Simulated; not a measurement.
# Charge state +1 of H_i (antibonding, by P) in BP (F-43m), part 2 of 2

How does the lattice of BP (F-43m) respond to H_i (antibonding, by P) at charge +1, and which states lie at the filling edge? The model is a cell of 54 host atoms with 1 H put in.

Plane-wave PAW DFT, r2SCAN; relaxation and single points of a defect supercell at fixed charge in a uniform background.

So far. Step 2 (Relaxation, r2SCAN): Among the atoms that came to bonding distance: B33–H55 1.33 Å (from 2.07).

## (3) Levels and charges at this geometry

Level of this step: plane-wave PAW DFT, r2SCAN; single point of a charged defect supercell on the structure relaxed with r2SCAN; PAW set soft_1.

This run also reports how far each state near the gap is spread.

The input, qp1.point/input.yaml:

```yaml
crystal:
  checkpoint: "../qp1.relax.run"
  host: checkpoint
total_charge: 1
basis:
  ecutwfc: 500
  xc_grid: 2
hamiltonian:
  xc: r2scan
  pseudopotentials: { kind: paw, paw: { folder: soft_1 } }
kpoints:
  mp_grid: { grid: [2, 2, 2], shift: [0.5, 0.5, 0.5] }
scf:
  occupations: { method: fixed }
  max_iter: 80
output:
  forces: true
  eigenvalues: true
  charged_corrections:
    epsilon: 9.31
    static_epsilon: 9.42
    defect_position: [0.189277, 0.522611, 0.522611]
  eigenstates: { localisation: true }
  populations: true
  band_densities: [{ bands: [v1, v1] }, { bands: [c1, c1] }]
  write_density: true
  write_potential: true
  volumetric_format: npy
checkpoint:
  read: "../qp1.relax.run"
  write: "../qp1.point.run"
  compress: false
  write_wavefunctions: false
  write_every: 100000
```

Started as:

```bash
$ dft run input.yaml --threads 4 --pin off --max-ram 7536MiB --backend cpu --events-out ev --progress --plain --runs-dir out
```

Numbers of over 12 decimals in the logs are rounded to 6 here.

The log of the run:

```text
[...]
crystal.checkpoint: the structure is that of <dir>, a `relax` run, at its step 12: its result, under r2scan at a charge of 1 e; 55 atoms read, 0 with a starting moment; crystal.structure_sha256 for this input is
[...]
Crystal: 55 atoms, lattice volume = 688.559 Å³
Basis set: ecut = 500 eV, 17477 PW (Γ), exchange–correlation on 150×150×150 points (8 copies of the dense FFT grid, shifted against one another)
Bands: 163, of which v1, the nominal top of the filled ones, is band 108 counted from 1 (107 counted from 0)
Symmetry: 1 space group operations
[...]
k-points: 4 of 8 (time reversal used)
[...]
SCF iter   1: F=—  HF=-24770.883871 eV  |F-HF|=—  |Δ(HF+E_count)|=         —  Δρ=1.21e-6  dr2=9.97e-9  dr2_τ=2.23e-10  ethr=1.46e-11  ⟨swp⟩=3.0  Hψ=1536  notcnv=0
[...]
SCF iter   2: F=-24770.883871 eV  HF=-24770.883871 eV  |F-HF|=2.85e-9  |Δ(HF+E_count)|=   4.49e-9  Δρ=7.76e-7  dr2=3.95e-9  dr2_τ=7.18e-11  ethr=4.61e-12  ⟨swp⟩=8.0  Hψ=3226  notcnv=0
SCF 1 converged in 2 iterations: F = -24770.883871 eV  dr2 = 3.95e-9
[...]
SCF converged after 2 iterations
Free energy (F): -24770.883871 eV
[...]
Internal energy: -24770.883871 eV  (E = F + TS)
E sigma→0 (E₀):  -24770.883871 eV
Fermi energy:    7.819772 eV
[...]
--- Forces (eV/Å), atoms counted from 1 ---
  atom   1  B     -0.00225227     0.00097566     0.00174745
  atom   2  P     -0.00895704     0.00205130    -0.00301835
  [... 1 atom left out ...]
  atom   4  P     -0.00338259    -0.00171456    -0.00419834
  [... 3 atoms left out ...]
  atom   8  P     -0.01104744    -0.00126966    -0.00794724
  [... 1 atom left out ...]
  atom  10  P      0.00945899     0.01617944    -0.00406461
  [... 4 atoms left out ...]
  atom  15  B     -0.00404437    -0.00005939     0.00663966
  [... 1 atom left out ...]
  atom  17  B     -0.00984200     0.00531444     0.01981095
  [... 9 atoms left out ...]
  atom  27  B      0.00362861    -0.00373399     0.00639181
  [... 1 atom left out ...]
  atom  29  B      0.00782039    -0.00442330     0.00862612
  [... 3 atoms left out ...]
  atom  33  B      0.01721758     0.01310696    -0.01218534
  [... 12 atoms left out ...]
  atom  46  P     -0.00200583    -0.00204023    -0.01071042
  [... 8 atoms left out ...]
  atom  55  H     -0.00534500    -0.00875209     0.01572726
  max |Σ_I F_I| component: 6.78e-3 eV/Å
--- Charged-cell corrections in eV (Makov–Payne, q = +1.000 e, ε = 9.310 of the electrons, 9.420 with the ions) ---
[...]
E_corr1          = +0.252948  (monopole, q²α_M/2εL)
  F Makov-Payne    = n/a  (the rows are of the electrons' constant alone; dft place-levels tells what screens the charge)
[...]
--- Band table (eV) ---
[...]
[... further k-points left out ...]
--- Löwdin populations: 55 sites ---
  site symbol       q [e]
     0      B      3.5558
     1      P      4.3605
  [... 1 atom left out ...]
     3      P      4.3621
  [... 3 atoms left out ...]
     7      P      4.3413
  [... 1 atom left out ...]
     9      P      4.2089
  [... 4 atoms left out ...]
    14      B      3.5532
  [... 1 atom left out ...]
    16      B      3.5738
  [... 9 atoms left out ...]
    26      B      3.5531
  [... 1 atom left out ...]
    28      B      3.5735
  [... 3 atoms left out ...]
    32      B      3.3967
  [... 12 atoms left out ...]
    45      P      4.3617
  [... 8 atoms left out ...]
    54      H      0.9667
  spilling = 0.007833 (of n_electrons = 216.000000)
--- Band densities, each state counted as filled ---
  window                                       electrons  max residual (eV)  cut levels
  bands: [v1, v1]                               2.000000             1.8e-9           0
  bands: [c1, c1]                               2.000000             3.5e-5           0
```

The job ended after 11 s (4 threads of Intel Xeon 6975P-C (Granite Rapids), shared host; peak memory 2.8 GiB).

From eigenstates.tsv, first k-point; energies on the run's zero. The participation number counts the atoms that a state is spread over, of 55; bands count from 0.

```csv
spin,band,energy (eV),occupation,participation,largest share on,share
both,102,6.628,2.00,47.4,B23,0.03
both,103,6.929,2.00,53.1,P32,0.02
both,104,6.935,2.00,53.0,P54,0.02
both,105,7.087,2.00,52.4,B7,0.02
both,106,7.819,2.00,53.2,B37,0.02
both,107,7.820,2.00,52.6,B37,0.02
both,108,8.770,0.00,10.1,P10,0.21
both,109,9.942,0.00,54.0,P26,0.03
both,110,10.024,0.00,53.4,P36,0.03
both,111,10.058,0.00,50.4,P52,0.03
both,112,10.278,0.00,49.1,P36,0.04
```

Under r2SCAN at the first k-point of a 2×2×2 shifted mesh, the highest filled state is spread over 53 of 55 atoms, and the lowest empty one, 0.95 eV above it, is spread over 10 of 55 atoms.

Löwdin populations of the atoms near the centre, and their excess over far atoms of the same element, which can also hold differences between inequivalent host sites (the log counts sites from 0):

```csv
atom,distance from the centre (Å),electrons,excess
H55,1.33,0.967,-
P10,1.62,4.209,-0.149
B17,2.12,3.574,0.018
B29,2.14,3.573,0.018
P46,2.27,4.362,0.004
P4,2.28,4.362,0.004
P8,2.34,4.341,-0.017
B33,2.35,3.397,-0.159
```

Smooth density of the highest filled band in the ac plane at fractional y = 0.523, through the centre, with atoms of P within 0.45 Å of it.

Ten steps, logarithmic in the rise over the least value, from '0' (0.00 × 1e-2 Å⁻³) to '9' (1.26 × 1e-2 Å⁻³), each cell a mean:
```
5345667987435678998534567898
7423446898633456899742345899
8631103788741113799852112589
7631002577641001478763000367
6532111456542000356653100145
4443332234443322134543322123
2345554432455555432345555432
2245666653246677775235677775
6334556776335678998534567898
7522335787423446899742346899
8631012576521113689752112589
7641001355420001477752000367
6642000234320000356653100145
5543221112222221134554322123
3455545420134454322455555532
2355667764234567763345667775
5235567887434568886434567898
7423446998632346898633445899
8631104798741113688741112589
7631003678742001467752000367
6531001466642000246542000145
5543321234543321123443322123
3555555422355555432345555431
2456667764246677775245667764
```
Columns run along a (9.9 Å), rows up along c (9.9 Å). Atoms in or near the plane, at fractional coordinates: P at (0.23, 0.63).

Smooth density of the lowest empty band in the ac plane at fractional y = 0.523, through the centre, with atoms of P within 0.45 Å of it.

Values in Å⁻³, 13 rows by 16 columns, each cell a mean:
```
0.00 0.00 0.00 0.00 0.00 0.00 0.00 0.00 0.00 0.00 0.00 0.00 0.00 0.00 0.00 0.00
0.00 0.01 0.02 0.01 0.00 0.01 0.00 0.00 0.00 0.00 0.00 0.00 0.00 0.00 0.01 0.00
0.00 0.02 0.07 0.07 0.02 0.00 0.00 0.00 0.00 0.00 0.00 0.00 0.00 0.00 0.00 0.00
0.00 0.01 0.08 0.17 0.09 0.01 0.00 0.00 0.00 0.00 0.00 0.00 0.00 0.00 0.00 0.00
0.00 0.00 0.01 0.03 0.03 0.01 0.00 0.00 0.00 0.00 0.00 0.00 0.00 0.00 0.00 0.00
0.00 0.00 0.01 0.04 0.10 0.07 0.02 0.00 0.00 0.00 0.00 0.00 0.00 0.00 0.00 0.00
0.00 0.00 0.00 0.00 0.01 0.02 0.01 0.00 0.00 0.00 0.00 0.00 0.00 0.00 0.00 0.00
0.00 0.00 0.00 0.00 0.00 0.01 0.01 0.00 0.00 0.00 0.00 0.00 0.00 0.00 0.00 0.00
0.00 0.00 0.00 0.00 0.00 0.01 0.01 0.01 0.00 0.00 0.00 0.00 0.00 0.00 0.00 0.00
0.00 0.00 0.00 0.00 0.00 0.00 0.00 0.00 0.00 0.00 0.00 0.00 0.00 0.00 0.00 0.00
0.00 0.00 0.00 0.01 0.01 0.00 0.00 0.00 0.00 0.00 0.01 0.01 0.00 0.00 0.00 0.00
0.00 0.00 0.00 0.00 0.01 0.01 0.00 0.00 0.00 0.00 0.00 0.01 0.00 0.00 0.00 0.00
0.00 0.00 0.00 0.00 0.00 0.00 0.00 0.00 0.00 0.00 0.00 0.00 0.00 0.00 0.00 0.00
```
Columns run along a (9.9 Å), rows up along c (9.9 Å). Atoms in or near the plane, at fractional coordinates: P at (0.23, 0.63).

Electrostatic potential energy in the ac plane at fractional y = 0.523, through the centre, with atoms of P within 0.45 Å of it. With pseudopotentials it is smooth inside the atoms' cores, unlike the true potential.

Values in eV, 13 rows by 16 columns, each cell a mean:
```
  1  10   7 -19 -34  -9   9   9  -6 -33 -19   6  10   1 -29 -29
 -2   9  10   3 -14 -10   7  10   7  -9 -17   2  10   9  -2 -16
  8   9   8   7   8   8   9  11  10  10   8   8  10  10  10   8
  9   8  -1 -17  -6   7   9   9   5   5   9  10  10   7   4   8
  5   9   1 -29 -34  -6   9   9  -8 -27  -9   8  10   1 -25 -18
 -6   9   9   0 -16  -6   8  10   3 -21 -24   2  10   7 -13 -29
  5   9  11  10   8   7   9  11  10   7   3   7  10  11   9   4
 10  10  10   9   9  10  10  10   9   9  10  10  10   8   8  10
  8  10   6  -8  -8   6  10   9  -2 -13   1   9   9   1 -17  -6
 -3   9   8 -13 -34 -13   8  10  -1 -30 -26   3  10   5 -22 -32
  1   9  10   6  -6  -6   7  10   9   0  -8   3  10  10   5  -5
  9  10  10   9   9   9  10  10  10  10   9   9  10  10  10  10
  9  10   6  -5  -1   8  10   9   1  -2   7   9   9   2  -7   3
```
Columns run along a (9.9 Å; values clipped at the 3rd and 97th percentile), rows up along c (9.9 Å). Atoms in or near the plane, at fractional coordinates: P at (0.23, 0.63).

From the caveats of place-levels on the r2SCAN run of this state at a 2×2×2 shifted mesh, each cut to its opening words:

- charge +1: how wide its charge is, is not read beside other atoms or cores, and a band state would take no correction
- charge +1: its displacements don't fall off away from the defect: farther atoms stand 0.012 Å off the host's places

## (4) Results

```
charge                                                                 : +1
total moment                                                           : none, the run has no spin polarisation
energy gained in the first finished relaxation of this state as set up : 2.72 eV, from the start as set up
largest displacement from the places given at the start                : 1.33 Å
neighbours of H55                                                      : B 1.33, P 1.47, P 2.43, B 2.61, B 2.61, P 2.62, P 2.63 Å
highest filled state at the first k-point                              : spread over 53 of 55 atoms
lowest empty state at the first k-point                                : 0.95 eV above it, spread over 10 of 55 atoms
```

**Reading.** At charge +1 the cell relaxes by 2.72 eV from its start (a figure that depends in part on that start) in its first finished relaxation; after the last one (r2SCAN) atoms stand up to 1.33 Å from the places given at the start; at the first k-point the highest filled state is spread over 53 of 55 atoms and the lowest empty one lies 0.95 eV above it. place-levels (r2SCAN) holds charge +1 at 0 μB (lowest) and 2 μB (1.84 eV over the lowest), and puts (+1/0) at 1.29 eV (no change of the lowest state) above the valence top, with a gap of 1.53 eV. The energy fell by 2.719 eV from the randomly displaced start; against the sites as typed, H55 ends farthest off, by 1.33 Å, once the mean shift is taken out. H55 ends 1.33 Å from where it was put, so the defect's name tells the start alone. Against a neutral run at the same places, place-levels reads the difference in charge as wide (2.42 Å where it is widest against the cell, wide from 1.40 Å); the carrier so read can be that of either run. What this leaves open: r2SCAN makes the gap too small and tends to spread out bound carriers.

[Logs are printed without paths, hosts, clocks, repeated set-up lines and the standing remarks that a program may print on its own settings, such as how far it seeks lower states.]

[Hosts, paths, dates, database ids (printed as entryN), source tags and the programs' standing remarks are cut or masked in the printed files.]

[A defect's name tells the site on which it was built; relaxed atoms can leave that site.]

[For some hosts the program warned that the k-mesh of the response run may be too coarse for force constants and the static dielectric constant; such warnings are not shown here.]
